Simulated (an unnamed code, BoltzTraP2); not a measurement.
# Band extrema and thermoelectric coefficients of MgO2

How do electrons and holes move in MgO2? Find the band edges, their curvature and the transport coefficients against doping.

Method: DFT PBEsol, scalar-relativistic, plane waves, PAW, in the unnamed code.

### 1. The starting structure

Symmetry: R-3m, No. 166, trigonal system. Conventional cell: a = 3.210 Å, b = 3.210 Å, c = 10.482 Å, α = 90.00°, β = 90.00°, γ = 120.00°. Nearest to Mg lie 6 O at 2.11 Å. O has 1 O at 1.49 Å and 3 Mg at 2.11 Å nearest. Farther neighbours and most contacts between anions are not listed.

### 2. A first look on a coarse mesh

A cheap first run: it tells metal from semiconductor and sets the mesh and the occupations of what follows.

The input, input.yaml:

```yaml
crystal:
  lattice:
    - [1.604761, 0.926509, 3.493979]
    - [-1.604761, 0.926509, 3.493979]
    - [0.0, -1.853018, 3.493979]
  atoms:
    - { symbol: Mg, position: [1.0, 0.0, 0.0] }
    - { symbol: O, position: [0.428786, 0.428786, 0.428786] }
    - { symbol: O, position: [0.571214, 0.571214, 0.571214] }
kpoints:
  mp_grid: { grid: [6, 6, 6] }
hamiltonian:
  xc: pbesol
scf:
  occupations: { method: gaussian, width: 0.1 }
output:
  forces: true
  stress: true
  eigenvalues: true
```

Started as:

```
$ dft run input.yaml --threads 2 --pin off --max-ram 5120MiB --backend cpu --events-out ev --progress --plain --runs-dir out
```

Numbers of over 12 decimals in the logs are rounded to 6 here.

Output:

```text
Engine: dft, aarch64-unknown-linux-gnu
Pseudopotentials: kind: paw
Pseudopotential: Mg, paw, valence charge 10, recommended cutoff 420 eV (normal), Mg.paw
Pseudopotential: O, paw, valence charge 6, recommended cutoff 420 eV (normal), O.paw
Functional definition: PBEsol
  exchange = pbesol_x
  correlation = pbesol_c
Crystal: 3 atoms, lattice volume = 31.170 Å³
Basis set: ecut = 420 eV, 617 PW (Γ), exchange–correlation on 54×54×54 points (8 copies of the dense FFT grid, shifted against one another)
Bands: 15, of which v1, the nominal top of the filled ones, is band 11 counted from 1 (10 counted from 0)
Symmetry: 12 space group operations
Space group: R-3m (ITA 166), of the structure as read, at distance tolerance 3.1e-5 Å
k-points: 32 of 216
Non-local potential: Mg, projectors of the file, l = 0: 3, l = 1: 2, l = 2: 1
Non-local potential: O, projectors of the file, l = 0: 2, l = 1: 2, l = 2: 1
PAW form: soft (Blöchl's): semilocal exchange-correlation on the pseudo side does not see the compensation charge
PAW frozen core: Mg, regenerated for the run's functional, and the local potential with it (the file was generated under x = pbe(κ = 0.804, μ = 0.219515), c = pbe(β = 0.066725))
PAW frozen core: O, regenerated for the run's functional, and the local potential with it (the file was generated under x = pbe(κ = 0.804, μ = 0.219515), c = pbe(β = 0.066725))
PAW one-centre angular grid: Mg, 110 points (default); XC on 64 Gauss nodes
PAW one-centre angular grid: O, 110 points (default); XC on 64 Gauss nodes
Initial density: superposition of atomic densities (neutral atoms: chi_scale 0, normalization atom), corrected by the library's trained network
Initial wavefunctions: pseudopotential atomic-orbital guess
Functional: x = pbesol(κ = 0.804, μ = 0.123457), c = pbesol(β = 0.046)
SCF iter   1: F=—  HF=-3033.656820 eV  |F-HF|=—  |Δ(HF+E_count)|=         —  Δρ=1.34e-2  dr2=4.97e-2  ethr=1.77e-3  ⟨swp⟩=5.0  Hψ=2517  notcnv=0
preconditioner: auto → none  [insulator: Δε(μ)=2.226 eV  Ē_g=16.095 eV  σ=0.100 eV  W_gap=1.00  n_scr=14 (ndim 8)  ℏωp=24.9 eV  f_vac=0.038  D(μ)=0.00/eV (n_scr^D=0)  ε∞_Penn≈3.4]
SCF iter   2: F=—  HF=-3033.643267 eV  |F-HF|=—  |Δ(HF+E_count)|=   1.36e-2  Δρ=5.21e-3  dr2=4.56e-3  ethr=2.26e-4  ⟨swp⟩=2.0  Hψ=1021  notcnv=0
SCF iter   3: F=—  HF=-3033.641878 eV  |F-HF|=—  |Δ(HF+E_count)|=   1.39e-3  Δρ=1.37e-3  dr2=1.70e-4  ethr=2.07e-5  ⟨swp⟩=2.0  Hψ=646  notcnv=0
SCF iter   4: F=—  HF=-3033.641995 eV  |F-HF|=—  |Δ(HF+E_count)|=   1.17e-4  Δρ=1.82e-4  dr2=3.11e-6  ethr=7.74e-7  ⟨swp⟩=2.1  Hψ=760  notcnv=0
SCF iter   5: F=—  HF=-3033.642019 eV  |F-HF|=—  |Δ(HF+E_count)|=   2.37e-5  Δρ=1.72e-5  dr2=3.85e-8  ethr=1.41e-8  ⟨swp⟩=2.1  Hψ=678  notcnv=0
SCF iter   6: F=-3033.642019 eV  HF=-3033.642019 eV  |F-HF|=9.04e-10  |Δ(HF+E_count)|=   1.95e-8  Δρ=4.23e-6  dr2=3.62e-9  ethr=1.75e-10  ⟨swp⟩=2.6  Hψ=1892  notcnv=0
SCF 1 converged in 6 iterations: F = -3033.642019 eV  dr2 = 3.62e-9
  greatest PAW one-centre occupation: 1.000 electrons in one spin orbital (limit 2), on the Mg atom at site 0 (counted from 0), in its partial waves of l = 0
SCF converged after 6 iterations
Free energy (F): -3033.642019 eV
Harris-Foulkes:  -3033.642019 eV  (|F-HF|=9.04e-10)
Internal energy: -3033.642019 eV  (E = F + TS)
E sigma→0 (E₀):  -3033.642019 eV
Fermi energy:    7.426728 eV
--- Per-component energies (eV) ---
  E_band       = -354.674866
  E_kinetic    = 424.725426
  E_local      = -2141.981209  (includes V_loc(G=0)·N_el)
  E_nonlocal   = 192.695561
  E_hartree    = 745.202106
  E_xc         = -174.330745
  E_vxc        = -224.094150  (∫ρ·V_xc dr)
  E_paw        = -584.745658  (= ΣΔE_a)
  E_vpaw       = -96.429659  (= ΣTr[D̂ρ^β])
  E_aug_tail   = 0.004883  (compensation charges beyond the density's cutoff)
  E_ewald      = -1495.341821
  E_core_change = 0.129438  (= ΣΔE_core)
  E_smearing   = -0.000000  (= −TS)
  E_closure    = -0.000000  (closes the sum)
  Σ components = -3033.642019   (vs F -3033.642019, Δ=0.00e0)
--- Forces (eV/Å), atoms counted from 1 ---
  atom   1  Mg     0.00000000    -0.00000000     0.00000000
  atom   2  O     -0.00000000    -0.00000000     0.30429424
  atom   3  O     -0.00000000     0.00000000    -0.30429424
  max |Σ_I F_I| component: 5.55e-17 eV/Å
--- Stress (GPa, compression-positive) ---
       -3.741662       0.000000       0.000000
        0.000000      -3.741662      -0.000000
       -0.000000      -0.000000      -7.001170
  P = ⅓ Tr σ = -4.8282 GPa (-48.282 kbar)
--- Band table (eV; the first three rows and the last of 32) ---
  k-point 0: bands = [... 7 lower, 2.9819, 2.9819, 5.5001, 5.5001, 10.7850, 11.1120, 18.2906, 20.1092]
  k-point 1: bands = [... 7 lower, 2.2682, 2.8940, 5.3341, 5.3818, 10.9344, 11.9066, 18.3865, 19.0635]
  k-point 2: bands = [... 7 lower, 0.9953, 2.7270, 5.1543, 5.1762, 10.6715, 13.7859, 17.1558, 18.6603]
  k-point 31: bands = [... 7 lower, 2.4605, 2.4605, 6.3086, 6.3086, 8.5417, 11.1876, 15.6008, 20.3797]
```

Run time: 0.95 s. Hardware: 2 threads of Arm Neoverse V1, shared host; peak memory 0.26 GiB.

In the SCF lines HF is the Harris–Foulkes energy and dr2 the Hartree energy of the density residual, in eV; the loop may stop once dr2 is under the threshold and the program's other checks hold. Hψ counts applications of the Hamiltonian.

This step gave:

| Quantity | Value |
| --- | --- |
| free energy | -3033.6420 eV |
| pressure | -4.828 GPa |
| energy per atom | -1011.2140 eV |
| volume per atom | 10.39 Å³ |
| VBM k | -0.5, -0.5, -0.5 |
| CBM k | -0.5, -0.5, -0.5 |
| gap on the ground-state mesh | 2.233 eV |
| direct gap on the ground-state mesh | 2.233 eV |

Force by atom:

```tsv
atom	x (eV/Å)	y (eV/Å)	z (eV/Å)	size
Mg1	0.000	0.000	0.000	0.000
O2	0.000	0.000	0.304	0.304
O3	0.000	0.000	-0.304	0.304
```

The cell starts stretched (-4.8 GPa), and the mesh shows a gap of 2.23 eV.

### 3. Relaxing the structure

Band edges move by tens of meV for each per cent of volume, so cell and ions are relaxed before anything is read from the bands.

input.yaml, the sections that differ from step 2:

```yaml
kpoints:
  mp_grid: { grid: [12, 12, 12] }
scf:
  occupations: { method: gaussian, width: 0.02 }
output:
  forces: true
  stress: true
  eigenvalues: true
  write_density: true
  write_potential: true
  elf: true
  volumetric_format: npy
relax:
  adjacent_minimum: "off"
  f_tol: 0.005
  max_steps: 80
  cell: { stress_tol: 0.05 }
# crystal, hamiltonian: as in step 2
```

Output:

```text
[...]
Crystal: 3 atoms, lattice volume = 31.170 Å³
Basis set: ecut = 420 eV, 617 PW (Γ), exchange–correlation on 54×54×54 points (8 copies of the dense FFT grid, shifted against one another)
Bands: 15, of which v1, the nominal top of the filled ones, is band 11 counted from 1 (10 counted from 0)
Symmetry: 12 space group operations
[...]
k-points: 189 of 1728
[...]
SCF iter   1: F=—  HF=-3033.656378 eV  |F-HF|=—  |Δ(HF+E_count)|=         —  Δρ=1.34e-2  dr2=4.96e-2  ethr=1.77e-3  ⟨swp⟩=6.1  Hψ=14770  notcnv=0
[...]
SCF iter   6: F=-3033.642191 eV  HF=-3033.642191 eV  |F-HF|=8.14e-10  |Δ(HF+E_count)|=   4.21e-9  Δρ=2.99e-6  dr2=1.58e-9  ethr=1.57e-10  ⟨swp⟩=5.8  Hψ=16392  notcnv=0
SCF 1 converged in 6 iterations: F = -3033.642191 eV  dr2 = 1.58e-9
[...]
relax step   1: F+E_penalty+E_count = -3033.64219130 eV  Δ(F+E_penalty+E_count) = +0.000e0 eV  max|allowed force component| = 3.041e-1 eV/Å  Δτ_max = 0.0000 Å  P = -4.831 GPa  Ω = 31.170 Å³  (6 SCF iters, dr2 threshold 1.00e-7 eV, accepted)
Crystal: 3 atoms, lattice volume = 30.662 Å³
Basis set: ecut = 420 eV, 599 PW (Γ), exchange–correlation on 54×54×54 points (8 copies of the dense FFT grid, shifted against one another)
[...]
iter 1 solved again at ethr=1.01e-5 eV; its pass at ethr=3.10e-3 eV (dr2=2.23e-3 eV) is discarded
[...]
SCF iter   5: F=-3033.657232 eV  HF=-3033.657232 eV  |F-HF|=1.14e-8  |Δ(HF+E_count)|=   2.61e-7  Δρ=1.75e-5  dr2=3.18e-8  ethr=1.36e-9  ⟨swp⟩=9.7  Hψ=19942  notcnv=0
SCF 2 converged in 5 iterations: F = -3033.657232 eV  dr2 = 3.18e-8
relax step   2: F+E_penalty+E_count = -3033.65723250 eV  Δ(F+E_penalty+E_count) = -1.504e-2 eV  max|allowed force component| = 1.629e-1 eV/Å  Δτ_max = 0.0001 Å  P = -2.501 GPa  Ω = 30.662 Å³  energy of the carried Pulay correction = +2.715e-3 eV  (5 SCF iters, dr2 threshold 3.00e-7 eV, accepted)
Crystal: 3 atoms, lattice volume = 30.052 Å³
Basis set: ecut = 420 eV, 587 PW (Γ), exchange–correlation on 54×54×54 points (8 copies of the dense FFT grid, shifted against one another)
[...]
SCF iter   5: F=-3033.665409 eV  HF=-3033.665409 eV  |F-HF|=4.48e-8  |Δ(HF+E_count)|=   5.89e-7  Δρ=3.02e-5  dr2=7.02e-8  ethr=1.36e-9  ⟨swp⟩=7.2  Hψ=17793  notcnv=0
SCF 3 converged in 5 iterations: F = -3033.665409 eV  dr2 = 7.02e-8
relax step   3: F+E_penalty+E_count = -3033.66540887 eV  Δ(F+E_penalty+E_count) = -8.176e-3 eV  max|allowed force component| = 1.276e-2 eV/Å  Δτ_max = 0.0043 Å  P = +0.169 GPa  Ω = 30.052 Å³  energy of the carried Pulay correction = +6.035e-3 eV  (5 SCF iters, dr2 threshold 3.00e-7 eV, accepted)
[...]
relax step   4: F+E_penalty+E_count = -3033.66519679 eV  Δ(F+E_penalty+E_count) = +2.121e-4 eV  max|allowed force component| = 2.007e-3 eV/Å  Δτ_max = 0.0003 Å  P = +0.010 GPa  Ω = 30.101 Å³  energy of the carried Pulay correction = +5.766e-3 eV  (4 SCF iters, dr2 threshold 2.26e-7 eV, accepted)
[...]
relax step   5: F+E_penalty+E_count = -3033.66519703 eV  Δ(F+E_penalty+E_count) = -2.379e-7 eV  max|allowed force component| = 4.820e-4 eV/Å  Δτ_max = 0.0001 Å  P = -0.002 GPa  Ω = 30.101 Å³  energy of the carried Pulay correction = +5.765e-3 eV  (3 SCF iters, dr2 threshold 1.07e-8 eV, accepted)
[...]
relax step   6: F+E_penalty+E_count = -3033.66025816 eV  Δ(F+E_penalty+E_count) = +4.939e-3 eV  max|allowed force component| = 9.559e-4 eV/Å  Δτ_max = 0.0000 Å  P = -0.296 GPa  Ω = 30.101 Å³  stress off target by 4.87e-1 GPa  SCF on the basis re-selected at this cell (its energy is not comparable with the rows above)  (6 SCF iters)
[...]
relax step   7: F+E_penalty+E_count = -3033.66060097 eV  Δ(F+E_penalty+E_count) = -3.428e-4 eV  max|allowed force component| = 4.497e-4 eV/Å  Δτ_max = 0.0005 Å  P = -0.007 GPa  Ω = 30.043 Å³  energy of the carried Pulay correction = +2.762e-4 eV  (3 SCF iters, dr2 threshold 3.00e-7 eV, accepted)
[...]
SCF iter   4: F=-3033.660352 eV  HF=-3033.660352 eV  |F-HF|=4.23e-11  |Δ(HF+E_count)|=   4.13e-9  Δρ=4.89e-7  dr2=2.79e-11  ethr=1.00e-12  ⟨swp⟩=5.8  Hψ=15146  notcnv=0
SCF 8 converged in 4 iterations: F = -3033.660352 eV  dr2 = 2.79e-11
relax step   8: F+E_penalty+E_count = -3033.66035173 eV  Δ(F+E_penalty+E_count) = +2.492e-4 eV  max|allowed force component| = 1.603e-4 eV/Å  Δτ_max = 0.0000 Å  P = -0.015 GPa  Ω = 30.043 Å³  stress off target by 1.78e-2 GPa  SCF on the basis re-selected at this cell (its energy is not comparable with the rows above)  (4 SCF iters)
[...]
SCF converged after 4 iterations
Free energy (F): -3033.660352 eV
[...]
Internal energy: -3033.660352 eV  (E = F + TS)
E sigma→0 (E₀):  -3033.660352 eV
Fermi energy:    8.038828 eV
[...]
--- Forces (eV/Å), atoms counted from 1 ---
  atom   1  Mg     0.00000000     0.00000000     0.00000000
  atom   2  O      0.00000000    -0.00000000    -0.00016033
  atom   3  O     -0.00000000     0.00000000     0.00016033
  max |Σ_I F_I| component: 6.94e-18 eV/Å
--- Stress (GPa, compression-positive) ---
       -0.014119       0.000000      -0.000000
        0.000000      -0.014119      -0.000000
       -0.000000      -0.000000      -0.017793
  P = ⅓ Tr σ = -0.0153 GPa (-0.153 kbar)
--- Band table (eV; the first three rows and the last of 189) ---
  k-point 0: bands = [... 7 lower, 3.2835, 3.2835, 5.9498, 5.9498, 11.3989, 11.8599, 19.0520, 20.7742]
  k-point 1: bands = [... 7 lower, 3.0770, 3.2582, 5.8947, 5.9178, 11.5701, 11.9659, 19.0663, 20.8667]
  k-point 2: bands = [... 7 lower, 2.5484, 3.1887, 5.7701, 5.8311, 11.6736, 12.5598, 19.0912, 19.7111]
  k-point 188: bands = [... 7 lower, 2.7473, 2.7473, 6.8005, 6.8005, 9.2770, 11.6667, 16.4229, 21.0979]
--- Relaxed structure (6 steps of the walk, 6 accepted, 2 SCFs on fresh bases) ---
  F+E_penalty+E_count = -3033.66035173 eV   max|allowed force component| = 1.603e-4 eV/Å   (the final SCF, on the basis selected at the relaxed cell)
  cell:  # Å, volume = 30.0435 Å³
    - [1.583823, 0.914421, 3.457371]
    - [-1.583823, 0.914421, 3.457371]
    - [0, -1.828842, 3.457371]
  atoms:
    - { symbol: Mg, position: [1.0, -5.551115123125783e-17, 0.0] }
    - { symbol: O, position: [0.429143, 0.429143, 0.429143] }
    - { symbol: O, position: [0.570857, 0.570857, 0.570857] }
```

Wall time 23 s (2 threads); peak memory 0.37 GiB; 44 s of CPU time.

Step by step:

```tsv
step	energy less that of the first step (eV)	largest force component (eV/Å)	pressure (GPa)	volume (Å³)
1	0.0000	0.3041	-4.83	31.17
2	-0.0150	0.1629	-2.50	30.66
3	-0.0232	0.0128	0.17	30.05
4	-0.0230	0.0020	0.01	30.10
5	-0.0230	0.0005	0.00	30.10
6*	-0.0181	0.0010	-0.30	30.10
7	-0.0184	0.0004	-0.01	30.04
8*	-0.0182	0.0002	-0.02	30.04
```

Relaxation steps marked * repeat the geometry before them on a plane-wave basis chosen anew for their cell, so energy and pressure can jump there.

Forces are held to the 12 operations that the run works with; a distortion that breaks them can't arise in this run.

```tsv
conventional cell, symmetrised	before	after	change
a (Å)	3.210	3.168	-1.3 %
b (Å)	3.210	3.168	-1.3 %
c (Å)	10.482	10.372	-1.0 %
volume (Å³/atom)	10.39	10.01	-3.6 %
```

Final coordinates:

```
Mg O
1.0
     1.58382    0.91442    3.45737
    -1.58382    0.91442    3.45737
     0.00000   -1.82884    3.45737
Mg O
1 2
Cartesian
  1.5838 0.9144 3.4574
  0.0000 0.0000 4.4511
  0.0000 0.0000 5.9210
```

This step gave:

- free energy: -3033.6604 eV
- pressure: -0.01534 GPa
- energy per atom: -1011.2201 eV
- volume per atom: 10.01 Å³
- gap on the ground-state mesh: 2.477 eV
- direct gap on the ground-state mesh: 2.477 eV

ELF in the ac plane of the conventional cell at fractional y = 0.000, with atoms of Mg and O within 0.2 Å of it. It is the smooth field of the valence electrons, not physical close to the nuclei.

Ten even steps from '0' (0.01) to '9' (0.85), each cell a mean:
```
34311233320134
21114678763112
00024677764100
00001222211000
00012344431000
00025788874200
00013455543100
21110000000112
66653000013676
68998300158997
46997300158986
76532100012467
66764200024676
47998410158996
78986200037997
45431000002345
00001111111000
00024677764100
00024677763100
00001222211000
00012334332000
00025788874100
33102566641123
23410111110243
```
Columns run along a (3.2 Å), rows up along c (10.4 Å), edges of the conventional cell, whose origin can differ from the input's. Atoms in or near the plane, at fractional coordinates: Mg at (0.00, 0.00), O at (0.00, 0.43), O at (0.00, 0.57).

Electrostatic potential energy in the ac plane of the conventional cell at fractional y = 0.000, with atoms of Mg and O within 0.2 Å of it. With pseudopotentials it is smooth inside the atoms' cores, unlike the true potential.

Ten even steps from '0' (-46 eV) to '9' (11 eV), each cell a mean:
```
00368999998620
56789999999876
99999999999999
99999999999999
99999999999999
99999999999999
99999988999999
99999888889999
67899888889987
12489999999731
01489999999730
45799999999975
23689999999852
01379999999620
23689988999853
89999888889998
99999888889999
99999999999999
99999999999999
99999999999999
99999999999999
88899999999988
34688999998753
00168999987500
```
Columns run along a (3.2 Å; values clipped at the 3rd and 97th percentile), rows up along c (10.4 Å), edges of the conventional cell, whose origin can differ from the input's. Atoms in or near the plane, at fractional coordinates: Mg at (0.00, 0.00), O at (0.00, 0.43), O at (0.00, 0.57).

Valence density in the ac plane of the conventional cell at fractional y = 0.000, with atoms of Mg and O within 0.2 Å of it. It is the smooth field of the valence electrons, not physical close to the nuclei.

Ten steps, logarithmic in the rise over the least value, from '0' (0 e/Å³) to '9' (24 e/Å³), each cell a mean:
```
98521111111268
32111112111112
00001111110000
00000011100000
00000111110000
00001122211000
00001111110000
00000011100000
33211000001233
66532100012456
66532000012456
54321000001234
55421000001345
77532100012467
55431000012345
22111000001122
00000111110000
00001122211000
00001112110000
00000011100000
00000111110000
00001122111000
65211111111135
99621000001379
```
Columns run along a (3.2 Å), rows up along c (10.4 Å), edges of the conventional cell, whose origin can differ from the input's. Atoms in or near the plane, at fractional coordinates: Mg at (0.00, 0.00), O at (0.00, 0.43), O at (0.00, 0.57).

### 4. Tight relaxation

The runs that follow take small differences, which need a base closer to rest than an ordinary relaxation gives.

The input, input.yaml:

```yaml
crystal:
  lattice:
    - [1.5838234684, 0.9144209058, 3.4573706119]
    - [-1.5838234684, 0.9144209058, 3.4573706119]
    - [0.0, -1.8288418116, 3.4573706119]
  atoms:
    - { symbol: Mg, position: [1.0, 0.0, 0.0] }
    - { symbol: O, position: [0.4291433724, 0.4291433724, 0.4291433724] }
    - { symbol: O, position: [0.5708566276, 0.5708566276, 0.5708566276] }
kpoints:
  mp_grid: { grid: [12, 12, 12] }
hamiltonian:
  xc: pbesol
scf:
  occupations: { method: fixed }
output:
  forces: true
  stress: true
  eigenvalues: true
relax:
  adjacent_minimum: "off"
  f_tol: 0.001
  max_steps: 60
  cell: { stress_tol: 0.01 }
```

Output:

```text
[...]
Crystal: 3 atoms, lattice volume = 30.043 Å³
Basis set: ecut = 420 eV, 599 PW (Γ), exchange–correlation on 54×54×54 points (8 copies of the dense FFT grid, shifted against one another)
Bands: 15, of which v1, the nominal top of the filled ones, is band 11 counted from 1 (10 counted from 0)
Symmetry: 12 space group operations
[...]
k-points: 189 of 1728
[...]
--- Relaxed structure (2 steps of the walk, 2 accepted, 1 SCFs on fresh bases) ---
[...]
cell:  # Å, volume = 30.0420 Å³
    - [1.583805, 0.914410, 3.457283]
    - [-1.583805, 0.914410, 3.457283]
    - [0, -1.828820, 3.457283]
  atoms:
    - { symbol: Mg, position: [1.0, 0.0, 5.551115123125783e-17] }
    - { symbol: O, position: [0.429142, 0.429142, 0.429142] }
    - { symbol: O, position: [0.570858, 0.570858, 0.570858] }
[key lines of the parts left out:]
SCF converged after 4 iterations
Free energy (F): -3033.660352 eV
Fermi energy:    6.801113 eV
P = ⅓ Tr σ = -0.0084 GPa (-0.084 kbar)
```

Elapsed: 8.3 s, on 2 threads; peak memory 0.36 GiB; 16 s of CPU time.

Little changed from the start: no atom moved by 0.005 Å and no cell edge by 0.1 %.

Numbers from this step:

```yaml
pressure: -0.008359 GPa
```

(Part 1 of 3 ends here.)

[Launcher and loader lines and one remark on files are left out of these logs.]

[Logs are printed without paths, hosts, clocks, repeated set-up lines and the standing remarks that a program may print on its own settings, such as how far it seeks lower states.]

[Hosts, paths, dates, database ids (printed as entryN), source tags and the programs' standing remarks are cut or masked in the printed files.]
